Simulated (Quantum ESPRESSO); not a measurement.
Records of electronic-structure calculations.

GaSb (F-43m): zone-centre phonons. The structure is cubic, space group F-43m (No. 216). Conventional cell: a = 6.047 Å, b = 6.047 Å, c = 6.047 Å, α = 90.00°, β = 90.00°, γ = 90.00°. Nearest to Ga lie 4 Sb at 2.62 Å. Nearest to Sb lie 4 Ga at 2.62 Å. Farther neighbours are not listed. The calculation used DFT LDA, scalar-relativistic, plane waves, GBRV ultrasoft pseudopotentials in Quantum ESPRESSO 7.5, with cutoff 50 Ry, 10×10×10 k-mesh, Marzari-Vanderbilt occupations, smearing width 0.02 Ry, response threshold 1.00e-18, q point (0, 0, 0) in one of its runs. The space group after relaxation is F-43m and the volume per atom is 27.6 Å³. The gap on the k-mesh is 0.0756 eV and the highest optical zone-centre mode (no LO-TO term) is 222.1 cm⁻¹. The imaginary optical modes at the zone centre (no q mesh in this session) are none. At the LDA level the optical modes of GaSb (F-43m) at the zone centre lie at 222 cm⁻¹. These are harmonic frequencies at zero temperature: anharmonic shifts and linewidths and thermal expansion are left out. The database entry behind the starting cell differs from later determinations by our own check (about 0.4 % long). Spin-orbit coupling is left out, which can matter for the heavy elements here.

Wall times in the study that this comes from, which may hold more runs than are used here (LDA, GaSb, 2 atoms), on shared hosts:

| program | run | k-mesh | cutoff | hardware | wall time |
| --- | --- | --- | --- | --- | --- |
| Quantum ESPRESSO's pw.x | SCF | 6×6×6 | 50 Ry | 4 MPI ranks of Arm Neoverse N1 | 12 s |
| Quantum ESPRESSO's pw.x | cell relaxation | 10×10×10 | 60 Ry | 4 MPI ranks of Arm Neoverse N1 | 3.7 min |
| Quantum ESPRESSO's pw.x | SCF | 10×10×10 | 50 Ry | 4 MPI ranks of Arm Neoverse N1 | 38 s |
| Quantum ESPRESSO's ph.x | phonons by linear response | 10×10×10 | 50 Ry | 4 MPI ranks of Arm Neoverse N1 | 9.1 min |
| Quantum ESPRESSO's dynmat.x | zone-centre modes, IR and Raman | 10×10×10 | 50 Ry | 1 thread of Arm Neoverse N1 | 0.48 s |

Each time is that of one step. Some steps read the files of earlier runs, which need not all be listed here.

[Hosts, paths, dates, database ids (printed as entryN), source tags and the programs' standing remarks are cut or masked in the printed files.]
